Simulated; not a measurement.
# Quasiparticle gap of MgI2 (layers cut from the bulk crystal), part 2 of 2

Wanted: the fundamental gap of MgI2 (layers cut from the bulk crystal) with a many-body correction, and what it costs.

PBE, then G0W0 on it, plane waves, PAW. Known limits of the many-body steps: not at the basis limit; coarse mesh for a sheet; no spin-orbit coupling.

So far. Step 3 (The PBE band structure): The gap is indirect, with the least direct gap 0.45 eV higher.

## (4) G0W0 on the 6×6×1 mesh

G0W0 replaces the xc potential by the self-energy, built once from these orbitals. Only a window of levels is corrected, while the sums run over the empty bands that the input names. This step takes PAW set soft_1 files.

This step: G0W0 on PBE, plane waves, PAW; PAW set soft_1.

File input.yaml:

```yaml
crystal:
  lattice:
    - [4.1332292702, 0.0, 0.0]
    - [-2.0666146351, 3.5794815476, 0.0]
    - [0.0, 0.0, 29.9]
  atoms:
    - { symbol: I, position: [0.6666666667, 0.3333333333, 0.4437708976] }
    - { symbol: Mg, position: [0.0, 0.0, 0.5] }
    - { symbol: I, position: [0.3333333333, 0.6666666667, 0.5562291024] }
  periodic: [true, true, false]
kpoints:
  mp_grid: { grid: [6, 6, 1] }
hamiltonian:
  xc: pbe
  pseudopotentials: { kind: paw, paw: { folder: soft_1 } }
scf:
  occupations: { method: fixed }
  convergence: { dr2_threshold: 1.0e-10 }
gw:
  n_empty_bands: 526
  ecut_chi: 65.0
  qp_bands: [v2, c2]
  qp_kpoints: band_edges
  screening: { model: contour_deformation }
```

Started as:

```sh
> dft run input.yaml --threads 3 --pin off --max-ram 92160MiB --backend cuda --events-out ev --progress --plain --runs-dir out --devices 1 --max-vram 13GiB
```

Numbers of over 12 decimals in the logs are rounded to 6 here.

What it wrote:

```text
GPUs: using 1 of 1 available (devices: 1).
[...]
GPU FFT provider: cuFFT
GPU libraries: cuBLAS 13.8.2, cuFFT 12.4.0, cuSOLVER 12.3.4
Crystal: 3 atoms, lattice volume = 442.365 Å³
Basis set: ecut = 420 eV, 8547 PW (Γ)
Bands: 27, of which v1, the nominal top of the filled ones, is band 22 counted from 1 (21 counted from 0)
Symmetry: 12 space group operations
[...]
k-points: 7 of 36
[...]
GPU buffer pool allocated for 180000 grid points (all kernels)
[...]
SCF iter   9: F=-16953.011945 eV  HF=-16953.011945 eV  |F-HF|=2.91e-11  |Δ(HF+E_count)|=  7.20e-10  Δρ=3.07e-8  dr2=4.06e-12  ethr=1.00e-12  ⟨swp⟩=29.3  Hψ=1594  notcnv=0
SCF 1 converged in 9 iterations: F = -16953.011945 eV  dr2 = 4.06e-12
[...]
the band table was solved once the SCF had ended and its energy, with any forces and stress, was formed, with the checks that follow a solve (1205 applications of the Hamiltonian). They found nothing against the state; the energy, forces and stress were not computed again (output.eigenvalues in the input reference)
[...]
G₀W₀ screening: q 1/7
[... further progress lines ...]
SCF converged after 9 iterations
Free energy (F): -16953.011945 eV
[...]
Internal energy: -16953.011945 eV  (E = F + TS)
E sigma→0 (E₀):  -16953.011945 eV
Fermi energy:    -6.345027 eV
[...]
--- Band table (eV; the first three rows and the last of 7) ---
  k-point 0: bands = [... 18 lower, -6.6169, -6.6169, -6.3450, -6.3450, -2.2594, -1.3987 (-1.3987°), -0.3890 (-0.3961°), -0.3146, ... 1 higher]
  k-point 1: bands = [... 18 lower, -7.1518, -6.9378, -6.9118, -6.4373, -1.6067 (-1.6067°), -0.8617 (-0.8618°), -0.2717 (-0.2739°), -0.1581, ... 1 higher]
  k-point 2: bands = [... 18 lower, -7.9055, -7.3405, -6.9739, -6.6908, -2.2523, -0.8733, -0.3703 (-0.3702°), 0.5242, ... 1 higher]
  k-point 6: bands = [... 18 lower, -8.8179, -8.3294, -7.1620, -7.1620, -1.9237, 0.0585, 0.0585, 1.6953, ... 1 higher]
  ° read free of the cell's end (the report's vacuum.weakly_bound_levels)
--- G₀W₀: contour deformation, 6 samples at zero and on the imaginary axis and 2 off it, 36 q-points, 526 empty bands' worth ---
  eigenvalues of the whole cell's RPA ε∞ on this k-mesh (on a slab, of 1 + 4πα/V) = 1.1659, 1.7228, 1.7228; static W/v taken at q = 0 is 0.717881
  gw.qp_kpoints: band_edges: 6 of 7 stored k-points solved, in 1 pass; an edge of the gap read off the rows below is read off those points alone
    valence top: of the k-points left out ik 5 came nearest to being solved in a further pass, in band 22 (counted from 1, as in the quasiparticle table): it holds the edge there only if its correction is more favourable than any solved in that band by at least 0.605 eV; those differ by 0.137 eV
    conduction bottom: of the k-points left out ik 5 came nearest to being solved in a further pass, in band 23 (counted from 1, as in the quasiparticle table): it holds the edge there only if its correction is more favourable than any solved in that band by at least 0.659 eV; those differ by 0.171 eV
    ik  band        ε_KS         Σx   Σc(E_QP)       V_xc       Z   E_QP_lin       E_QP  E_QP is
     0    21     -6.3450   -17.7463     1.4741   -15.0420  0.8003    -7.5966    -7.5751  root
     0    22     -6.3450   -17.7463     1.4741   -15.0420  0.8003    -7.5966    -7.5751  root
     0    23     -2.2594    -6.3821    -2.9121   -10.2534  0.8374    -1.2899    -1.3002  root
     0    24     -1.3987    -5.5967    -3.1940    -9.6887  0.8281    -0.4910    -0.5007  root
     1    21     -6.9118   -17.2712     1.6053   -14.3645  0.7946    -8.2402    -8.2132  root
     1    22     -6.4373   -17.6704     1.5023   -14.9271  0.7993    -7.7006    -7.6782  root
     1    23     -1.6067    -7.1872    -3.0974   -11.3472  0.8241    -0.5298    -0.5442  root
     1    24     -0.8617    -4.2942    -2.8469    -7.9502  0.8402    -0.0447    -0.0527  root
     2    21     -6.9739   -17.0884     1.6681   -14.0599  0.7947    -8.3650    -8.3342  root
     2    22     -6.6908   -17.4657     1.5722   -14.6176  0.7966    -7.9916    -7.9666  root
     2    23     -2.2523    -6.4438    -3.1166   -10.5480  0.8206    -1.2529    -1.2647  root
     2    24     -0.8733    -4.5498    -2.9485    -8.3359  0.8361    -0.0271    -0.0357  root
     3    21     -7.1053   -16.9621     1.6943   -13.8964  0.7931    -8.5084    -8.4767  root
     3    22     -6.8184   -17.3794     1.6090   -14.4777  0.7952    -8.1375    -8.1111  root
     3    23     -2.7050    -6.3199    -2.9996   -10.2746  0.8237    -1.7395    -1.7499  root
     3    24     -0.8856    -5.3910    -3.1086    -9.4038  0.8283     0.0289     0.0187  root
     4    21     -7.1048   -17.0488     1.6710   -14.0311  0.7925    -8.4815    -8.4514  root
     4    22     -6.8016   -17.1981     1.6059   -14.2726  0.7965    -8.1489    -8.1213  root
     4    23     -1.5174    -7.6154    -3.3039   -12.0457  0.8110    -0.3735    -0.3911  root
     4    24     -0.3816    -3.3961    -2.5373    -6.6730  0.8498     0.3648     0.3580  root
     6    21     -7.1620   -17.0196     1.7155   -13.9368  0.7919    -8.5612    -8.5293  root
     6    22     -7.1620   -17.0196     1.7155   -13.9368  0.7919    -8.5612    -8.5293  root
     6    23     -1.9237    -6.8705    -3.1219   -11.0490  0.8171    -0.8528    -0.8672  root
     6    24      0.0585    -5.1873    -3.1466    -9.3033  0.8231     1.0418     1.0279  root
```

The job ended after 48 s (1 × NVIDIA H100 80GB HBM3 (shared by 6 runs) with 3 threads of AMD EPYC 7R13 (Zen 3), shared host; peak memory 2.2 GiB).

This step gave:

* bands summed: 548
* plane waves in the screening matrix: 537
* q-points in the mesh: 36
* G0W0 gap on the mesh: 5.825 eV
* k of the valence top: 0, 0, 0
* k of the conduction bottom: 0, -0.5, 0
* starting gap on the mesh: 3.640 eV
* Z at the valence top: 0.8003
* Z at the conduction bottom: 0.8237
* least direct G0W0 gap on the computed points: 6.275 eV

The gap on the mesh goes from 3.64 eV to 5.83 eV, a correction of +2.19 eV. Between the two edge states, bare exchange in place of the xc potential would open the gap by 6.66 eV, and correlation takes back 4.47 eV.

Limits: finite bands, cutoff and mesh; coarse mesh for a sheet; no spin-orbit coupling. v1 is the top filled band, c1 the lowest empty one. The levels before and after the correction (eV, zero at the valence-band top of each column):

|  | conduction bottom | valence top |
| --- | --- | --- |
| Kohn-Sham | 3.64 | 0.00 |
| G0W0 | 5.83 | 0.00 |

|  | level | occupation | energy (eV) |
| --- | --- | --- | --- |
| Kohn-Sham | Γ v2-v1 | 2 | 0.000 |
| Kohn-Sham | Γ c1 | 0 | 4.086 |
| Kohn-Sham | Γ c2 | 0 | 4.946 |
| Kohn-Sham | (0 -0.5 0) v2 | 2 | -0.760 |
| Kohn-Sham | (0 -0.5 0) v1 | 2 | -0.473 |
| Kohn-Sham | (0 -0.5 0) c1 | 0 | 3.640 |
| Kohn-Sham | (0 -0.5 0) c2 | 0 | 5.459 |
| G0W0 | Γ v2-v1 | 2 | 0.000 |
| G0W0 | Γ c1 | 0 | 6.275 |
| G0W0 | Γ c2 | 0 | 7.074 |
| G0W0 | (0 -0.5 0) v2 | 2 | -0.902 |
| G0W0 | (0 -0.5 0) v1 | 2 | -0.536 |
| G0W0 | (0 -0.5 0) c1 | 0 | 5.825 |
| G0W0 | (0 -0.5 0) c2 | 0 | 7.594 |

The parts of the quasiparticle energy at the two band edges (eV; QP = start + Σx + Σc − Vxc):

| run | edge | start | Σx | Σc | Vxc | Z | QP |
| --- | --- | --- | --- | --- | --- | --- | --- |
| G0W0 | valence top | -6.34 | -17.75 | 1.47 | -15.04 | 0.80 | -7.58 |
| G0W0 | conduction bottom | -2.71 | -6.32 | -3.00 | -10.27 | 0.82 | -1.75 |

## (5) Spin-orbit coupling

Spin-orbit coupling can split or shift the edges; a non-collinear run measures by how much.

This step: DFT, PBE with spin-orbit coupling, plane waves, PAW; PAW set soft_1.

File input.yaml:

```yaml
crystal:
  lattice:
    - [4.1332292702, 0.0, 0.0]
    - [-2.0666146351, 3.5794815476, 0.0]
    - [0.0, 0.0, 29.9]
  atoms:
    - { symbol: I, position: [0.6666666667, 0.3333333333, 0.4437708976] }
    - { symbol: Mg, position: [0.0, 0.0, 0.5] }
    - { symbol: I, position: [0.3333333333, 0.6666666667, 0.5562291024] }
  periodic: [true, true, false]
kpoints:
  mp_grid: { grid: [6, 6, 1] }
  band_path:
    path: [[0.0, 0.0, 0.0], [0.5, 0.0, 0.0], [0.3333333333, 0.3333333333, 0.0]]
    npoints: 1
hamiltonian:
  xc: pbe
  pseudopotentials: { kind: paw_fr, paw: { folder: soft_1 } }
scf:
  occupations: { method: fixed }
  n_extra_bands: 10
magnetization:
  noncollinear: true
  spin_orbit: true
output:
  eigenvalues: true
  forces: true
  stress: true
```

What it wrote:

```text
[...]
GPUs: using 1 of 1 available (devices: 1).
[...]
non-collinear run that drives no moment, with spin-orbit: no starting moment large enough to seed its density (crystal.atoms[].spin), no starting occupations that ask for one, no magnetisation constraint and no magnetic field, so the semilocal B_xc is pinned to zero
[...]
GPU FFT provider: cuFFT
GPU libraries: cuBLAS 13.8.2, cuFFT 12.4.0, cuSOLVER 12.3.4
Crystal: 3 atoms, lattice volume = 442.365 Å³
Basis set: ecut = 420 eV, 8547 PW (Γ), exchange–correlation on 60×60×400 points (8 copies of the dense FFT grid, shifted against one another)
Bands: 54, of which v1, the nominal top of the filled ones, is band 44 counted from 1 (43 counted from 0)
Symmetry: 12 space group operations + 12 with time reversal
[...]
k-points: 7 of 36
Projection manifold: j_resolved (fully-relativistic pseudo-atomic orbitals)
[...]
GPU buffer pool allocated for 180000 grid points (all kernels)
[...]
SCF iter   1: F=—  HF=-16959.251547 eV  |F-HF|=—  |Δ(HF+E_count)|=         —  Δρ=7.95e-3  dr2=5.43e-1  dr2_m=0.00e0 (ungated)  ethr=1.26e-3  |M|=0.00e0 ∫|m|=0.00e0 μB  |m|>n=0.0e0 m-floor=0.0e0 τ_xc=0.0e0  β_m=0.30  ⟨swp⟩=3.0  Hψ=1314  notcnv=0  defer=44
[...]
spin=Noncollinear: Resta preconditioning applied to the charge; magnetization (m_x, m_y, m_z) channels mix plain (no charge-response kernel on spin).
SCF iter   2: F=—  HF=-16959.150667 eV  |F-HF|=—  |Δ(HF+E_count)|=   1.01e-1  Δρ=5.22e-3  dr2=1.87e-1  dr2_m=0.00e0 (ungated)  ethr=1.23e-3  |M|=0.00e0 ∫|m|=0.00e0 μB  |m|>n=0.0e0 m-floor=0.0e0 τ_xc=0.0e0  β_m=0.51  ⟨swp⟩=3.1  Hψ=247  notcnv=0  defer=42
[...]
SCF iter   7: F=-16959.123380 eV  HF=-16959.123380 eV  |F-HF|=2.64e-9  |Δ(HF+E_count)|=   7.76e-7  Δρ=3.14e-6  dr2=6.36e-8  dr2_m=0.00e0 (ungated)  ethr=2.27e-10  |M|=0.00e0 ∫|m|=0.00e0 μB  |m|>n=0.0e0 m-floor=0.0e0 τ_xc=0.0e0  ⟨swp⟩=30.6  Hψ=1884  notcnv=0
SCF 1 converged in 7 iterations: F = -16959.123380 eV  dr2 = 6.36e-8
[...]
SCF converged after 7 iterations
Magnetization: |M| = 0.0000 μB,  M = (+0.0000, +0.0000, +0.0000) μB
Absolute magnetization: 0.0000 μB (∫|m|)
  site 0: m = (+0.0000, +0.0000, +0.0000) μB, |m| = 0.0000 μB  (R = 1.20 Å)
  site 1: m = (+0.0000, +0.0000, +0.0000) μB, |m| = 0.0000 μB  (R = 1.20 Å)
  site 2: m = (+0.0000, +0.0000, +0.0000) μB, |m| = 0.0000 μB  (R = 1.20 Å)
Free energy (F): -16959.123380 eV
[...]
Internal energy: -16959.123380 eV  (E = F + TS)
E sigma→0 (E₀):  -16959.123380 eV
Fermi energy:    -5.980411 eV
[...]
--- Forces (eV/Å), atoms counted from 1 ---
  atom   1  I     -0.00000000    -0.00000000    -0.09704162
  atom   2  Mg     0.00000000     0.00000000     0.00000000
  atom   3  I     -0.00000000     0.00000000     0.09704162
  max |Σ_I F_I| component: 4.63e-18 eV/Å
--- 2D stress c σ (N/m, compression-positive) ---
        0.878691       0.000000       0.000000
        0.000000       0.878691       0.000000
        0.000000       0.000000       0.000000
  P = ½ c Tr σ = 0.8787 N/m
--- Band table (eV; the first three rows and the last of 7) ---
  k-point 0: bands = [... 40 lower, -6.2657, -6.2657, -5.9804, -5.9804, -2.2476, -2.2476, -1.3904 (-1.3904°), -1.3904 (-1.3904°), ... 6 higher]
  k-point 1: bands = [... 40 lower, -6.6694, -6.6694, -6.2676, -6.2676, -1.5977 (-1.5977°), -1.5977 (-1.5977°), -0.8565 (-0.8565°), -0.8565 (-0.8565°), ... 6 higher]
  k-point 2: bands = [... 40 lower, -7.0614, -7.0614, -6.4854, -6.4854, -2.2423, -2.2423, -0.8684, -0.8684, ... 6 higher]
  k-point 6: bands = [... 40 lower, -7.1781, -7.1781, -7.0307, -7.0307, -1.9219, -1.9219, 0.0371, 0.0371, ... 6 higher]
  ° read free of the cell's end (the report's vacuum.weakly_bound_levels)
```

Wall time 9.4 s (1 × NVIDIA H100 80GB HBM3 (shared by 6 runs) with 3 threads); peak memory 1.1 GiB; 14 s of CPU time.

This step gave:

```
gap                             : 3.286 eV
valence top at                  : Γ
conduction bottom at            : M
least direct gap                : 3.733 eV
cell height                     : 29.9 Å
thickness between outer atoms   : 3.363 Å
ionisation potential (top face) : 5.980 eV
electron affinity (top face)    : 2.694 eV
```

The gap stands −0.35 eV against PBE.

With spin-orbit coupling the PBE gap goes from 3.640 eV to 3.286 eV, a change of −0.354 eV, read at the same corners and edge points and on the mesh. Added to the G0W0 gap, 5.825 eV, it gives 5.471 eV.

## (6) Results

```yaml
pbe_gap: 3.64 eV, indirect
g0w0_gap_on_the_mesh: 5.83 eV, from k = Γ to k = (0.000, -0.500, 0.000)
with_the_spin_orbit_change: 5.47 eV
gw_settings: 6×6×1 mesh, 526 empty bands, screening to 65 eV, PAW set soft_1 files
known_limits: not at the basis limit; coarse mesh for a sheet
```

**Reading.** G0W0 changes the gap by +2.19 eV, from 3.64 eV to 5.83 eV on the mesh: the valence edge shifts by −1.23 eV and the conduction edge by +0.96 eV on the run's own scale; in a sheet such absolute shifts are far from their band limit. Z is 0.80 and 0.82 at the edges, as usual for well-defined quasiparticles. The GW step took 48 s, about 6.9 times the 7 s of the PBE step. The run is at finite bands, cutoff and mesh; with a second rung (238 bands and 36 eV gave 5.70 eV, 548 bands and 65 eV 5.83 eV), a line in one over the bands estimates the limit at 5.92 eV on this mesh. The mesh in the plane is coarse for a sheet; gap and any exciton binding can still move on denser ones.

[Paths, hosts, dates, memory and timing lines, banners, echoed tables and standing remarks are left out of the program output.]

[Logs are printed without paths, hosts, clocks, repeated set-up lines and the standing remarks that a program may print on its own settings, such as how far it seeks lower states.]

[Runs of the session that timed out or met a known fault of the program may be left out.]

[Cells called generated may have been cut or substituted from an entry of the Crystallography Open Database or the Materials Project.]

[Hosts, paths, dates, database ids (printed as entryN), source tags and the programs' standing remarks are cut or masked in the printed files.]
